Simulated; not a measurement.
# Charge state 0 of V_Mg in MgF2 (P4_2/mnm), part 2 of 3

How does the lattice of MgF2 (P4_2/mnm) respond to V_Mg at charge 0, and which states lie at the filling edge? The model is a cell of 72 host atoms with 1 Mg taken out.

Plane-wave PAW DFT, PBEsol and r2SCAN; relaxation and single points of a defect supercell.

So far: Set-up; Relaxing the atoms, PBEsol.

## (3) Single point

Level of this step: plane-wave PAW DFT, PBEsol; single point of a neutral defect supercell on the structure relaxed with PBEsol; PAW set soft_1.

Defect states can disperse in a cell of this size, so the energy is taken again at a 2×2×2 shifted mesh, on the relaxed structure. This run also reports how far each state near the gap is spread, and the spin density at the nuclei.

The sampling is now a 2×2×2 shifted mesh.

The input, q0_M2.point/input.yaml:

```yaml
crystal:
  checkpoint: "../q0_M2.relax.run"
  host: checkpoint
basis:
  ecutwfc: 420
  xc_grid: 2
hamiltonian:
  xc: pbesol
  pseudopotentials: { kind: paw, paw: { folder: soft_1 }, xc_functional: pbe }
kpoints:
  mp_grid: { grid: [2, 2, 2], shift: [0.5, 0.5, 0.5] }
magnetization:
  spin_polarized: true
  initial_magnetization: 2
  spin_locking: { lock_magnetization: hard }
scf:
  occupations: { method: fermi_dirac, width: 0.01 }
  max_iter: 80
output:
  forces: true
  eigenvalues: true
  charged_corrections:
    epsilon: [2.03, 2.03, 2.06]
    static_epsilon: [5.73, 5.73, 4.84]
    defect_position: [0.5, 0.5, 0.666667]
  eigenstates: { localisation: true }
  populations: true
  efg: {}
  band_densities: [{ bands: [v1, v1] }, { bands: [c1, c1] }]
  write_density: true
  write_potential: true
  volumetric_format: npy
checkpoint:
  read: "../q0_M2.relax.run"
  write: "../q0_M2.point.run"
  compress: false
  write_wavefunctions: false
  write_every: 100000
```

Run with:

```console
$ dft run input.yaml --threads 4 --pin off --max-ram 15073MiB --backend cpu --events-out ev --progress --plain --runs-dir out
```

Numbers of over 12 decimals in the logs are rounded to 6 here.

The program printed:

```text
[...]
crystal.checkpoint: the structure is that of <dir>, a `relax` run, at its step 5: its result, under pbesol at a charge of 0 e; 71 atoms read, 0 with a starting moment; crystal.structure_sha256 for this input is
[...]
Crystal: 71 atoms, lattice volume = 791.292 Å³
Basis set: ecut = 420 eV, 15483 PW (Γ), exchange–correlation on 128×128×128 points (8 copies of the dense FFT grid, shifted against one another)
Bands: 355, of which v1, the nominal top of the filled ones, is band 283 counted from 1 (282 counted from 0)
Symmetry: 1 space group operations
[...]
k-points: 4 of 8 (time reversal used)
[...]
Stability of the state it starts from, as read at its close in the collinear treatment: not read negative (Ritz values of 1 − χ₀K, real part plus size of imaginary part, from 0.64 to 0.90, by its mixing steps under no symmetry); [...]
Starting moments: Σ|m| = 2 μB on 71 of 71 sites; this step starts from the density that it was given
[...]
iter 1 solved again at ethr=1.41e-6 eV; its pass at ethr=3.10e-3 eV (dr2=7.99e-3 eV) is discarded
[...]
SCF iter  23: F=-82505.492753 eV  HF=-82505.492753 eV  |F-HF|=4.66e-10  |Δ(HF+E_count)|=  4.37e-11  Δρ=4.19e-7 (↑1.52e-7 ↓4.19e-7)  dr2=9.39e-10  dr2_m=4.17e-10  M=2.000 μB ∫|m|=2.117 μB  ethr=1.67e-12  ⟨swp⟩=6.0  Hψ=11821  notcnv=0
SCF 1 converged in 23 iterations: F = -82505.492753 eV  dr2 = 9.39e-10
[...]
SCF converged after 23 iterations
[...]
Magnetization: 2.0000 μB (284.0000 up, 282.0000 down)
Absolute magnetization: 2.1175 μB (∫|ρ↑−ρ↓|, with the PAW one-centre terms)
[...]
Per-site moments (μB) at R_I (Å): [(-0.00012657, 0.820771), (-3.429127977598978e-5, 0.821650), (0.022934, 0.820797), [... 68 left out ...]
Free energy (F): -82505.492753 eV
[...]
Internal energy: -82505.486031 eV  (E = F + TS)
E sigma→0 (E₀):  -82505.489392 eV
Entropy (-TS):   -0.006722 eV (-0.095 meV/atom)
Fermi energy:    1.864624 (↑ 5.606211, ↓ 1.864623) eV
[...]
--- Forces (eV/Å), atoms counted from 1 ---
  atom   1  Mg    -0.00522396     0.00147331    -0.01017807
  atom   2  Mg    -0.00250168     0.00001935     0.00828096
  [... 12 atoms left out ...]
  atom  15  F     -0.00494230    -0.01916107    -0.00914164
  [... 12 atoms left out ...]
  atom  28  F     -0.01446896    -0.00601010     0.00951171
  [... 5 atoms left out ...]
  atom  34  F      0.00682700     0.01647805    -0.01029836
  atom  35  F     -0.00008493     0.00197076     0.00017345
  [... 12 atoms left out ...]
  atom  48  F     -0.00952419    -0.01107832     0.00568885
  [... 4 atoms left out ...]
  atom  53  F     -0.00172128     0.00252393    -0.00186309
  atom  54  F      0.00841819     0.01371494    -0.00356412
  [... 1 atom left out ...]
  atom  56  Mg    -0.01641369    -0.01599935     0.00163983
  [... 5 atoms left out ...]
  atom  62  Mg     0.01314567     0.01992208    -0.00573263
  [... 7 atoms left out ...]
  atom  70  F      0.01724877     0.00196627     0.01353079
  [... 1 atom left out ...]
  max |Σ_I F_I| component: 2.12e-6 eV/Å
--- PAW observables at the nuclei: V_zz in 10²¹ V/m², potentials from the cell's mean, atoms counted from 1 ---
  [... 28 lines on atoms farther from the defect left out ...]
  atom  15  F  V_zz =   +10.557686   η = 0.3662   by run symmetry: allowed
            electrostatic potential = -735.206171 V   contact ρ = 3117.600393 e/Å³   contact ρ_s (e/Å³): all electrons +0.039835, valence +0.496330
  [... 24 lines on atoms farther from the defect left out ...]
  atom  28  F  V_zz =    +2.244667   η = 0.4278   by run symmetry: allowed
[...]
atom  34  F  V_zz =    +2.440210   η = 0.4655   by run symmetry: allowed
[...]
atom  35  F  V_zz =    -4.705091   η = 0.4106   by run symmetry: allowed
[...]
atom  48  F  V_zz =    +2.315631   η = 0.4276   by run symmetry: allowed
[...]
atom  53  F  V_zz =    -4.688026   η = 0.4105   by run symmetry: allowed
[...]
atom  54  F  V_zz =    +2.441258   η = 0.4658   by run symmetry: allowed
[...]
atom  56  Mg V_zz =    +0.379236   η = 0.7166   by run symmetry: allowed
[...]
atom  62  Mg V_zz =    +0.385440   η = 0.6958   by run symmetry: allowed
[...]
atom  70  F  V_zz =   +10.489848   η = 0.3699   by run symmetry: allowed
[...]
--- Band table (eV; the first three rows and the last of 8) ---
[...]
[... further k-points left out ...]
--- Löwdin populations: 71 sites ---
  site symbol       q [e]    m [muB]
     0     Mg      8.3440    -0.0003
     1     Mg      8.3438    -0.0002
  [... 12 atoms left out ...]
    14      F      7.5721     0.2686
  [... 12 atoms left out ...]
    27      F      7.6103     0.2311
  [... 5 atoms left out ...]
    33      F      7.6096     0.2320
    34      F      7.7691     0.0107
  [... 12 atoms left out ...]
    47      F      7.6103     0.2312
  [... 4 atoms left out ...]
    52      F      7.7689     0.0109
    53      F      7.6103     0.2312
  [... 1 atom left out ...]
    55     Mg      8.3383    -0.0020
  [... 5 atoms left out ...]
    61     Mg      8.3383    -0.0020
  [... 7 atoms left out ...]
    69      F      7.5730     0.2674
  [... 1 atom left out ...]
  spilling = 0.004144 (of n_electrons = 566.000000)
--- Band densities, each state counted as filled ---
  window                                       electrons  max residual (eV)  cut levels
  bands: [v1, v1]                    1.000000 + 1.000000             4.2e-8           0
  bands: [c1, c1]                    1.000000 + 1.000000             1.1e-5           0
```

Run time: 7.1 min. Hardware: 4 threads of Arm Neoverse V1, shared host; peak memory 5.3 GiB.

The column dr2 measures how far the density is from self-consistency, as an energy; F and HF (Harris–Foulkes) agree once it is small.

Under PBEsol at a 2×2×2 shifted mesh the largest force component on this structure is 0.02 eV/Å.

States next to the filling edge at the first k-point, on the run's own zero (eigenstates.tsv). The participation number counts the atoms that a state is spread over, of 71; bands count from 0.

```
spin  band  energy (eV)  occupation  participation  largest share on  share
down   276        1.678        1.00           19.9               F15   0.12
down   277        1.719        1.00            9.0               F48   0.16
down   278        1.770        1.00           10.5               F15   0.15
down   279        1.792        1.00           11.6               F34   0.14
down   280        1.814        0.99           11.4               F28   0.14
down   281        1.837        0.94            8.7               F48   0.17
down   282        1.892        0.06            9.1               F15   0.17
down   283        1.939        0.00           15.0               F34   0.11
down   284        9.492        0.00           68.4               F11   0.02
down   285       10.666        0.00           55.0               F21   0.02
down   286       10.747        0.00           53.6               F65   0.03
  up   278        1.491        1.00           19.0               F48   0.11
  up   279        1.517        1.00           15.2               F70   0.15
  up   280        1.523        1.00           30.5               F28   0.06
  up   281        1.554        1.00           33.2               F34   0.05
  up   282        1.567        1.00           25.4               F54   0.08
  up   283        1.733        1.00           45.0               F22   0.03
  up   284        9.480        0.00           68.5               F11   0.02
  up   285       10.647        0.00           55.0               F21   0.02
  up   286       10.733        0.00           53.6               F65   0.03
  up   287       10.828        0.00           53.8               F11   0.04
  up   288       11.720        0.00           58.8               F42   0.04
```

Löwdin populations of the atoms near the centre, and their excess over far atoms of the same element, which can also hold differences between inequivalent host sites (the log counts sites from 0):

```
atom  distance from the centre (Å)  electrons  excess
 F15                          2.00      7.572  -0.195
 F70                          2.01      7.573  -0.194
 F28                          2.20      7.610  -0.157
 F54                          2.20      7.610  -0.157
 F48                          2.20      7.610  -0.157
 F34                          2.20      7.610  -0.157
Mg62                          3.04      8.338  -0.006
Mg56                          3.05      8.338  -0.006
```

The largest moments in the atoms' spheres: F15 0.24, F70 0.24, F34 0.21, F48 0.21, F54 0.21, F28 0.21 μB.

Isotropic hyperfine couplings from the contact spin densities (Fermi contact term with core polarisation, no dipolar part), the largest:

```
atom  isotope  distance from the centre (Å)  contact spin density (e/Å³)  A (MHz)
 F54      19F                          2.20                       0.0604     18.8
 F34      19F                          2.20                       0.0604     18.8
 F28      19F                          2.20                       0.0604     18.8
 F48      19F                          2.20                       0.0601     18.7
 F15      19F                          2.00                       0.0398     12.4
 F70      19F                          2.01                       0.0398     12.4
 F23      19F                          4.70                      0.00739      2.3
 F41      19F                          4.70                      0.00732      2.3
 F45      19F                          4.71                      0.00701      2.2
 F27      19F                          4.71                      0.00696      2.2
```

Spin density in the ab plane at fractional z = 0.667, through the centre, with atoms of Mg and F within 0.45 Å of it.

Ten even steps from '0' (0.00 e/Å³) to '9' (0.60 e/Å³), each cell a mean:
```
00000000000000000000000000
00000000000000000000000000
00000000000000000000000000
00000000000000000000000000
00000000000000000000000000
00000000000000000000000000
00000000000000002100000000
00000000000000019510000000
00000000000000003950000000
00000000000000000320000000
00000000000000000000000000
00000000000000000000000000
00000000000000000000000000
00000000100000000000000000
00000001740000000000000000
00000001594000000000000000
00000000053000000000000000
00000000000000000000000000
00000000000000000000000000
00000000000000000000000000
00000000000000000000000000
00000000000000000000000000
00000000000000000000000000
00000000000000000000000000
```
Columns run along a (9.3 Å), rows up along b (9.3 Å). Atoms in or near the plane, at fractional coordinates: Mg at (0.00, 0.00), F at (0.35, 0.35), F at (0.15, 0.15), Mg at (0.00, 0.50), F at (0.35, 0.85), F at (0.15, 0.66), Mg at (0.50, 0.00), F at (0.85, 0.35), F at (0.66, 0.15), F at (0.85, 0.85), F at (0.65, 0.65).

Electrostatic potential energy in the ab plane at fractional z = 0.667, through the centre, with atoms of Mg and F within 0.45 Å of it. With pseudopotentials it is smooth inside the atoms' cores, unlike the true potential.

Values in eV, 13 rows by 16 columns, each cell a mean:
```
-33  -5   7  10  10   4   0 -25 -33  -6   7  10  10   5   1 -25
  4   7   9   9  -3 -34 -20   5   4   7   9   9   0 -33 -21   5
 10  10   9   7   2 -18  -5  10  10  10   9   8   2 -20  -8  10
 10   4 -13  -1   7   8  10  11  11   5 -12  -1   7   8  10  10
  6 -11 -38 -14   9  10  11  12  12  -6 -38 -18   9   9   8   7
-25  -3   0   8  11  12  12  12  12  10   2   7  10   9   3 -18
-45 -12   7  10  11  12  12  12  12  12  12  11  11   9   0 -39
-11   3   8  10   6 -11   0  12  12  12  11  11   8 -10  -7  -6
  8   9   9   8  -4 -37 -21  10  12  11  10   9  -1 -36 -26   8
 10  10   7   7   6   0   6  11  11  10   8   7   6   0   5  10
  9  -4 -33 -13   8   9   9   9   9  -2 -31 -14   7   8   9   9
 -2  -4 -24  -5  10   9   6   0  -2  -4 -25  -9   9   9   6   0
-42 -10   7  10  10   8   0 -36 -42 -11   7  10  10   8   0 -35
```
Columns run along a (9.3 Å; values clipped at the 3rd and 97th percentile), rows up along b (9.3 Å). Atoms in or near the plane, at fractional coordinates: Mg at (0.00, 0.00), F at (0.35, 0.35), F at (0.15, 0.15), Mg at (0.00, 0.50), F at (0.35, 0.85), F at (0.15, 0.66), Mg at (0.50, 0.00), F at (0.85, 0.35), F at (0.66, 0.15), F at (0.85, 0.85), F at (0.65, 0.65).

Valence density in the ab plane at fractional z = 0.667, through the centre, with atoms of Mg and F within 0.45 Å of it. It is the smooth field of the valence electrons, not physical close to the nuclei.

Values in e/Å³, 13 rows by 16 columns, each cell a mean:
```
 6  0  0  0  0  1  0  3  6  0  0  0  0  0  0  3
 0  0  0  0  1  8  4  0  0  0  0  0  1  7  4  0
 0  0  0  0  1  4  2  0  0  0  0  0  1  4  2  0
 0  1  3  1  0  0  0  0  0  1  3  1  0  0  0  0
 0  2  9  3  0  0  0  0  0  2  9  3  0  0  0  0
 3  0  1  0  0  0  0  0  0  0  1  0  0  0  0  2
15  1  0  0  0  0  0  0  0  0  0  0  0  0  0  8
 1  0  0  0  0  2  1  0  0  0  0  0  0  2  2  1
 0  0  0  0  1  8  4  0  0  0  0  0  1  8  5  0
 0  0  0  0  0  1  0  0  0  0  0  0  0  1  1  0
 0  2  7  3  0  0  0  0  0  1  7  3  0  0  0  0
 0  1  5  2  0  0  0  0  0  1  5  2  0  0  0  0
12  1  0  0  0  0  0  7 12  1  0  0  0  0  0  6
```
Columns run along a (9.3 Å), rows up along b (9.3 Å). Atoms in or near the plane, at fractional coordinates: Mg at (0.00, 0.00), F at (0.35, 0.35), F at (0.15, 0.15), Mg at (0.00, 0.50), F at (0.35, 0.85), F at (0.15, 0.66), Mg at (0.50, 0.00), F at (0.85, 0.35), F at (0.66, 0.15), F at (0.85, 0.85), F at (0.65, 0.65).

(Continued in part 3 of 3.)

[Logs are printed without paths, hosts, clocks, repeated set-up lines and the standing remarks that a program may print on its own settings, such as how far it seeks lower states.]

[Hosts, paths, dates, database ids (printed as entryN), source tags and the programs' standing remarks are cut or masked in the printed files.]

[A defect's name tells the site on which it was built; relaxed atoms can leave that site.]

[For some hosts the program warned that the k-mesh of the response run may be too coarse for force constants and the static dielectric constant; such warnings are not shown here.]
